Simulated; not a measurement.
# The valence band of EuO as photoemission sees it, part 2 of 3

Wanted: projected DOS of EuO, weighted into photoemission and X-ray emission spectra, at several levels of theory.

DFT, PBE, plane-wave PAW, default files, scalar-relativistic (the session's first sound run).

So far, pressure (GPa): step 2 (the base run) -4.10.

**3. With spin–orbit coupling**

This step: DFT, PBE, plane-wave PAW, default files, with spin-orbit coupling.

Spin–orbit coupling splits and shifts levels of heavy atoms, so the bands are solved again with spinors.

input.yaml

```yaml
crystal:
  lattice:
    - [0.0, 2.57195, 2.57195]
    - [2.57195, 0.0, 2.57195]
    - [2.57195, 2.57195, 0.0]
  atoms:
    - { symbol: Eu, position: [0.0, 0.0, 0.0], spin: 7.0, spin_axis: [0, 0, 1] }
    - { symbol: O, position: [0.5, 0.5, 0.5] }
magnetization:
  noncollinear: true
  spin_orbit: true
kpoints:
  mp_grid: { grid: [10, 10, 10] }
  band_path:
    path:
      - [[0.0, 0.0, 0.0], [0.5, 0.0, 0.5], [0.625, 0.25, 0.625]]
      - [[0.375, 0.375, 0.75], [0.0, 0.0, 0.0], [0.5, 0.5, 0.5], [0.5, 0.25, 0.75], [0.5, 0.0, 0.5]]
    npoints: 15
scf:
  occupations: { method: fermi_dirac, width: 0.02 }
  n_extra_bands: 16
hamiltonian:
  xc: pbe
  pseudopotentials: { kind: paw_fr }
output:
  forces: true
  stress: true
  dos:
    projected: true
    de: 0.05
    e_range: [-36, 12]
    nscf_kmesh: { grid: [16, 16, 16] }
    method: { smearing: { sigma: 0.08, scheme: gaussian } }
  fatbands: true
```

Command:

```console
$ dft run input.yaml --threads 2 --pin off --max-ram 4096MiB --backend cpu --events-out ev --progress --plain --runs-dir out
```

It took 2.8 min on 2 threads of Arm Neoverse N1, shared host; peak memory 0.68 GiB.

Numbers from this step:

- free energy: -9346.2791 eV
- energy at zero smearing: -9346.2784 eV
- smearing term TS: 0.001533 eV
- Fermi energy: 14.13 eV
- magnetization: 6.921 μB
- absolute magnetization: 7.109 μB
- symmetry operations: 8
- pressure: -4.566 GPa
- share of occupied states in no projected shell: 0.0015 of the occupied states in the window
- DOS at the Fermi level: 1.420 states/eV/cell

The electronic bands at the labelled points (eV, zero at the Fermi level; # counts the bands kept):

```
          point    #10    #11    #12    #13    #14    #15   #16   #17
              Γ  -0.34  -0.27  -0.05  -0.01   0.14   0.61  1.52  1.55
0.53 of the way  -0.46  -0.23  -0.12  -0.07   0.11   0.63  1.81  2.72
              X  -0.53  -0.29  -0.28  -0.25  -0.09  -0.08  3.33  3.79
0.47 of the way  -0.53  -0.29  -0.25  -0.12   0.01   0.07  3.63  3.75
              U  -0.49  -0.30  -0.25  -0.18   0.66   1.15  3.51  3.64
      jump to K  -0.48  -0.34  -0.27  -0.22   0.66   1.14  3.59  3.64
0.47 of the way  -0.44  -0.25  -0.23  -0.16   1.68   2.04  2.35  3.07
              Γ  -0.34  -0.27  -0.05  -0.01   0.14   0.61  1.52  1.55
0.47 of the way  -0.32  -0.27  -0.21  -0.07   1.68   1.80  2.15  2.64
              L  -0.38  -0.34  -0.24  -0.17   2.17   2.99  3.49  3.84
0.53 of the way  -0.45  -0.33  -0.26  -0.20   2.04   2.38  2.59  2.79
              W  -0.50  -0.30  -0.27  -0.24   1.80   1.81  2.23  2.26
0.53 of the way  -0.52  -0.28  -0.25  -0.18   0.18   0.39  3.63  3.78
              X  -0.53  -0.29  -0.28  -0.25  -0.09  -0.08  3.33  3.79
```

Of the projections kept (Eu s, Eu d, Eu f, O s, O p, not projected), the largest for each band there; the rest of the weight can lie on other orbitals:

```
point        #10        #11        #12        #13        #14        #15        #16        #17
    Γ  Eu f 0.98  Eu f 1.00  Eu f 0.90  Eu f 0.87  Eu f 0.89  Eu s 0.74  Eu d 1.00  Eu d 1.00
    X  Eu f 0.99  Eu f 0.99  Eu d 1.00  Eu f 0.99  Eu f 0.92  Eu f 0.92  Eu d 0.68  Eu f 0.98
    U  Eu f 0.95  Eu f 0.99  Eu f 0.98  Eu f 0.98  Eu d 0.58  Eu d 0.83  Eu f 0.70  Eu d 0.80
    K  Eu f 0.98  Eu f 1.00  Eu f 1.00  Eu f 0.86  Eu d 0.56  Eu d 0.83  Eu f 0.65  Eu d 0.79
    Γ  Eu f 0.98  Eu f 1.00  Eu f 0.90  Eu f 0.87  Eu f 0.89  Eu s 0.74  Eu d 1.00  Eu d 1.00
    L  Eu f 1.00  Eu f 1.00  Eu f 1.00  Eu f 0.99  Eu d 0.56  Eu d 0.61  Eu f 0.85  Eu f 0.98
```

Maxima picked by a test of local sharpness, so broad peaks and shoulders can be missing; peaks within 0.45 eV of a curve's cut are left out. Valence peaks, by row:

```
photon energy (eV)  binding energy (eV)  height (% of the maximum within 13 eV)  main shell  its share (%)
              21.2                  4.4                                     100        O 2p          86.75
              21.2                  0.3                                   29.77       Eu 4f          72.86
              40.8                22.15                                   14.75       Eu 5p          92.74
              40.8                 17.3                                   23.84       Eu 5p          84.43
              40.8                 4.35                                     100        O 2p          94.36
              40.8                  0.3                                   92.31       Eu 4f          94.18
              1487                22.15                                   7.402       Eu 5p           93.6
              1487                 17.3                                   12.09       Eu 5p          84.35
              1487                  0.3                                     100       Eu 4f          99.32
              5415                22.15                                   86.09       Eu 5p          97.63
              5415                 19.4                                   94.57       Eu 5p          89.39
              5415                17.25                                   131.6       Eu 5p          94.11
              5415                 4.65                                   11.49       Eu 5d          62.39
              5415                  0.3                                     100       Eu 4f          96.44
              5950                22.15                                   103.5       Eu 5p          97.77
              5950                 19.4                                   113.1       Eu 5p          89.98
              5950                17.25                                   157.8       Eu 5p          94.47
              5950                 4.65                                   12.81       Eu 5d          61.93
              5950                  0.3                                     100       Eu 4f          95.97
```

Spectra as before, but with a recipe of its own (widths, and in some runs the light), which changes peak heights and what is resolved: Gaussian 0.15 eV, Lorentzian 0.2 eV plus 0.08 times the binding energy, unpolarised light, analyser at 90°, Fermi edge at 77 K; some photon energies differ too.

Side by side:

```
                               quantity  this run  base run  difference
DOS at the Fermi level (states/eV/cell)    1.4199    1.0612       0.359
```

**4. With a Hubbard U**

This step: DFT, PBE+U, plane-wave PAW, default files, scalar-relativistic.

Semilocal functionals spread d and f electrons too much; a Hubbard U localises them.

input.yaml

```yaml
crystal:
  lattice:
    - [0.0, 2.57195, 2.57195]
    - [2.57195, 0.0, 2.57195]
    - [2.57195, 2.57195, 0.0]
  atoms:
    - { symbol: Eu, position: [0.0, 0.0, 0.0], spin: 7.0 }
    - { symbol: O, position: [0.5, 0.5, 0.5] }
magnetization:
  spin_polarized: true
kpoints:
  mp_grid: { grid: [10, 10, 10] }
  band_path:
    path:
      - [[0.0, 0.0, 0.0], [0.5, 0.0, 0.5], [0.625, 0.25, 0.625]]
      - [[0.375, 0.375, 0.75], [0.0, 0.0, 0.0], [0.5, 0.5, 0.5], [0.5, 0.25, 0.75], [0.5, 0.0, 0.5]]
    npoints: 15
scf:
  occupations: { method: fermi_dirac, width: 0.02 }
  n_extra_bands: 8
hamiltonian:
  xc: pbe
  pseudopotentials: { kind: paw }
  hubbard: [{ species: Eu, l: f, u_eff: 6 }]
output:
  forces: true
  stress: true
  dos:
    projected: true
    de: 0.05
    e_range: [-36, 12]
    nscf_kmesh: { grid: [16, 16, 16] }
  fatbands: true
```

It took 22 s on 2 threads; peak memory 0.39 GiB; 41 s of CPU time.

This step gave:

```
free energy                                    : -9336.5555 eV
Fermi energy                                   : 12.82 eV
gap by band count                              : 0.2903 eV
magnetization                                  : 7.000 μB
absolute magnetization                         : 7.195 μB
site moments                                   : 6.754, -0.08443 μB
symmetry operations                            : 48
pressure                                       : 1.711 GPa
share of occupied states in no projected shell : 0.0013 of the occupied states in the window
DOS at the Fermi level                         : 0 states/eV/cell
```

Electronic bands along the path, in eV, zero at the Fermi level; # counts the bands kept:

```
          point  up #8  up #9  up #10  up #11  down #1  down #2  down #3  down #4
              Γ  -0.15  -0.15   -0.15    1.07    -2.41    -2.41    -2.41     1.90
0.53 of the way  -0.91  -0.38   -0.38    1.30    -3.65    -2.49    -2.49     2.03
              X  -0.97  -0.38   -0.38    0.14    -2.49    -2.37    -2.37     1.03
0.47 of the way  -0.97  -0.71   -0.48    0.73    -2.62    -2.52    -2.52     1.41
              U  -1.00  -0.96   -0.71    1.98    -3.24    -2.92    -2.58     2.58
      jump to K  -1.00  -0.96   -0.71    1.98    -3.24    -2.92    -2.58     2.58
0.47 of the way  -0.83  -0.83   -0.68    3.12    -3.95    -3.39    -2.64     3.66
              Γ  -0.15  -0.15   -0.15    1.07    -2.41    -2.41    -2.41     1.90
0.47 of the way  -0.69  -0.62   -0.62    3.15    -3.53    -2.98    -2.98     3.72
              L  -0.95  -0.92   -0.92    3.68    -4.50    -3.57    -3.57     4.34
0.53 of the way  -0.94  -0.93   -0.88    3.53    -3.84    -3.15    -3.03     4.15
              W  -0.98  -0.94   -0.84    3.26    -3.53    -2.59    -2.59     3.85
0.53 of the way  -0.98  -0.80   -0.60    1.15    -2.92    -2.53    -2.49     1.76
              X  -0.97  -0.38   -0.38    0.14    -2.49    -2.37    -2.37     1.03
```

Of the projections kept (Eu s, Eu d, Eu f, O s, O p, not projected), the largest for each band there; the rest of the weight can lie on other orbitals:

```
point      up #8      up #9     up #10     up #11   down #1   down #2   down #3    down #4
    Γ  Eu f 0.66  Eu f 0.66  Eu f 0.66  Eu s 0.73  O p 0.95  O p 0.95  O p 0.95  Eu s 0.74
    X  Eu f 1.00  Eu f 0.73  Eu f 0.73  Eu d 1.00  O p 0.92  O p 0.94  O p 0.94  Eu d 1.00
    U  Eu f 0.92  Eu f 0.99  Eu f 0.88  Eu d 0.77  O p 0.79  O p 0.86  O p 0.85  Eu d 0.86
    K  Eu f 0.92  Eu f 0.99  Eu f 0.88  Eu d 0.77  O p 0.79  O p 0.86  O p 0.85  Eu d 0.86
    Γ  Eu f 0.66  Eu f 0.66  Eu f 0.66  Eu s 0.73  O p 0.95  O p 0.95  O p 0.95  Eu s 0.74
    L  Eu f 1.00  Eu f 0.99  Eu f 1.00  Eu d 0.57  O p 0.61  O p 0.78  O p 0.78  Eu d 0.60
```

The DOS has structure finer than the step of the table below, so its rows give means over 1 eV, whole bins alone (the curve runs from -21.5 to 4.97 eV). Peaks (eV: height): total -18.3: 6.11, -15.9: 4.15, -3.0: 6.23, -1.1: 18.3; Eu 4f -1.1: 18.0; O 2p -3.0: 4.70, -2.6: 2.96; Eu 5d -3.9: 0.359, -3.4: 0.803, 3.6: 1.04, 4.2: 1.04; Eu 6s -19.3: 0.0548, -18.3: 0.0824, -3.9: 0.206, 4.3: 0.163.

* holds the states left over by the projection beside any projected weight of its own. Table of DOS by E, zero at the Fermi level; means over each step; 7 of 8 lines; values in states/eV/cell:

```
E (eV)   total    Eu 4f     O 2p    Eu 5d    Eu 6s   Eu 6p*     O 2s
   -21       0        0        0        0        0        0        0
   -20   0.460  0.00114  0.00224   0.0319   0.0137        0    0.101
   -19    1.56  0.00246   0.0190   0.0816   0.0371        0    0.266
   -18    1.98  0.00207   0.0127   0.0951   0.0433        0    0.366
   -17   0.589  0.00147  0.00934   0.0452   0.0101        0    0.237
   -16    2.61  0.00574   0.0323   0.0639   0.0103        0    0.441
   -15   0.803  0.00169  0.00350   0.0119  0.00102        0    0.248
   -14       0        0        0        0        0        0        0
   -13       0        0        0        0        0        0        0
   -12       0        0        0        0        0        0        0
   -11       0        0        0        0        0        0        0
   -10       0        0        0        0        0        0        0
    -9       0        0        0        0        0        0        0
    -8       0        0        0        0        0        0        0
    -7       0        0        0        0        0        0        0
    -6       0        0        0        0        0        0        0
    -5  0.0409   4.9e-4   0.0236   0.0119  0.00453   2.4e-4   8.0e-5
    -4    1.73   0.0623     1.20    0.304    0.134   0.0215  0.00478
    -3    4.12    0.238     3.26    0.468   0.0298    0.116  0.00760
    -2   0.114  0.00279    0.102  0.00413   6.3e-5  0.00440   3.9e-5
    -1    6.75     6.48    0.155   0.1000  0.00281  0.00860  0.00670
     0   0.256    0.185   0.0536   0.0148   4.6e-4  0.00148   4.3e-4
     1   0.149  0.00786   0.0114    0.125  0.00236  0.00122   8.5e-4
     2   0.479   0.0137   0.0423    0.380   0.0277  0.00692  0.00890
     3    1.01   0.0210    0.130    0.742   0.0774   0.0208   0.0230
     4    1.33   0.0191    0.187    0.901    0.136   0.0379   0.0466
```

Side by side:

```
                               quantity  this run  base run  difference
DOS at the Fermi level (states/eV/cell)         0    1.0612       -1.06
```

**5. With LDA**

This step: DFT, LDA, plane-wave PAW, default files, scalar-relativistic.

The run is repeated with LDA on the same cell, to see how much the levels hang on the functional.

input.yaml, as its differences from that of step 4:

```diff
@@ -21,5 +21,4 @@
 hamiltonian:
-  xc: pbe
+  xc: lda
   pseudopotentials: { kind: paw }
-  hubbard: [{ species: Eu, l: f, u_eff: 6 }]
 output:
```

It took 14 s on 2 threads; peak memory 0.36 GiB.

Numbers from this step:

| Property | Result |
| --- | --- |
| free energy | -9124.2119 eV |
| energy at zero smearing | -9124.2110 eV |
| smearing term TS | 0.001868 eV |
| Fermi energy | 13.63 eV |
| magnetization | 6.933 μB |
| absolute magnetization | 7.097 μB |
| site moments | 6.594, -0.06369 μB |
| pressure | -12.98 GPa |
| share of occupied states in no projected shell | 0.0015 of the occupied states in the window |
| DOS at the Fermi level | 1.385 states/eV/cell |

Electronic bands along the path, in eV, zero at the Fermi level; # counts the bands kept:

```
          point  up #8  up #9  up #10  up #11  down #4  down #5  down #6  down #7
              Γ  -0.21   0.08    0.08    0.08     0.41     2.60     2.60     2.60
0.53 of the way  -0.29  -0.02   -0.02    0.18     0.48     2.57     3.90     3.90
              X  -0.34  -0.27   -0.02   -0.02    -0.44     3.87     3.97     4.09
0.47 of the way  -0.33  -0.27   -0.06    0.09    -0.09     3.79     3.95     4.06
              U  -0.32  -0.27   -0.15    0.78     1.01     3.45     3.89     4.01
      jump to K  -0.32  -0.27   -0.15    0.78     1.01     3.45     3.89     4.01
0.47 of the way  -0.23  -0.21   -0.18    1.81     1.90     3.09     3.38     3.88
              Γ  -0.21   0.08    0.08    0.08     0.41     2.60     2.60     2.60
0.47 of the way  -0.19  -0.14   -0.14    1.80     2.04     2.52     3.31     3.31
              L  -0.26  -0.25   -0.20    2.31     2.90     3.40     3.85     3.85
0.53 of the way  -0.26  -0.25   -0.23    2.19     2.48     2.67     3.92     3.92
              W  -0.27  -0.26   -0.24    1.94     2.12     2.12     4.01     4.01
0.53 of the way  -0.32  -0.27   -0.12    0.28     0.24     3.65     3.96     4.07
              X  -0.34  -0.27   -0.02   -0.02    -0.44     3.87     3.97     4.09
```

Of the projections kept (Eu s, Eu d, Eu f, O s, O p, not projected), the largest for each band there; the rest of the weight can lie on other orbitals:

```
point      up #8      up #9     up #10     up #11    down #4    down #5    down #6    down #7
    Γ  Eu f 1.00  Eu f 0.87  Eu f 0.87  Eu f 0.87  Eu s 0.73  Eu d 0.99  Eu d 0.99  Eu d 0.99
    X  Eu f 1.00  Eu f 1.00  Eu f 0.91  Eu f 0.91  Eu d 1.00  Eu f 0.95  Eu f 1.00  Eu f 0.99
    U  Eu f 1.00  Eu f 1.00  Eu f 0.96  Eu d 0.59  Eu d 0.82  Eu f 0.64  Eu f 0.96  Eu f 0.98
    K  Eu f 1.00  Eu f 1.00  Eu f 0.96  Eu d 0.59  Eu d 0.82  Eu f 0.64  Eu f 0.96  Eu f 0.98
    Γ  Eu f 1.00  Eu f 0.87  Eu f 0.87  Eu f 0.87  Eu s 0.73  Eu d 0.99  Eu d 0.99  Eu d 0.99
    L  Eu f 1.00  Eu f 0.99  Eu f 1.00  Eu d 0.56  Eu d 0.59  Eu f 0.83  Eu f 0.99  Eu f 0.99
```

Side by side:

```
                               quantity  this run  base run  difference
DOS at the Fermi level (states/eV/cell)    1.3849    1.0612       0.324
```

Of the bands kept, 4 cross the Fermi level on this path, both spins counted.

**6. Another set of PAW files**

This step: DFT, PBE, plane-wave PAW, JTH files, scalar-relativistic.

Other PAW files test how much hangs on the potentials.

input.yaml, as its differences from that of step 5:

```diff
@@ -21,4 +21,4 @@
 hamiltonian:
-  xc: lda
-  pseudopotentials: { kind: paw }
+  xc: pbe
+  pseudopotentials: { kind: paw, source: jth }
 output:
```

Wall time 66 s (2 threads); peak memory 0.76 GiB; 2.1 min of CPU time.

Numbers from this step:

* free energy: -9312.4814 eV
* energy at zero smearing: -9312.4804 eV
* smearing term TS: 0.002062 eV
* Fermi energy: 14.76 eV
* magnetization: 6.943 μB
* absolute magnetization: 7.144 μB
* site moments: 6.546, -0.08274 μB
* pressure: -4.179 GPa
* share of occupied states in no projected shell: 0.0011 of the occupied states in the window
* DOS at the Fermi level: 1.330 states/eV/cell

[end of part 2 of 3]

[Logs are printed without paths, hosts, clocks, repeated set-up lines and the standing remarks that a program may print on its own settings, such as how far it seeks lower states.]

[Hosts, paths, dates, database ids (printed as entryN), source tags and the programs' standing remarks are cut or masked in the printed files.]

[Maps of the electrostatic potential energy from the program leave out the sawtooth potential of an applied field or a dipole correction, so their vacuum need not be flat; work functions include it.]

[Peak lists hold at most the 14 tallest peaks of each spectrum; further lines can be left out.]
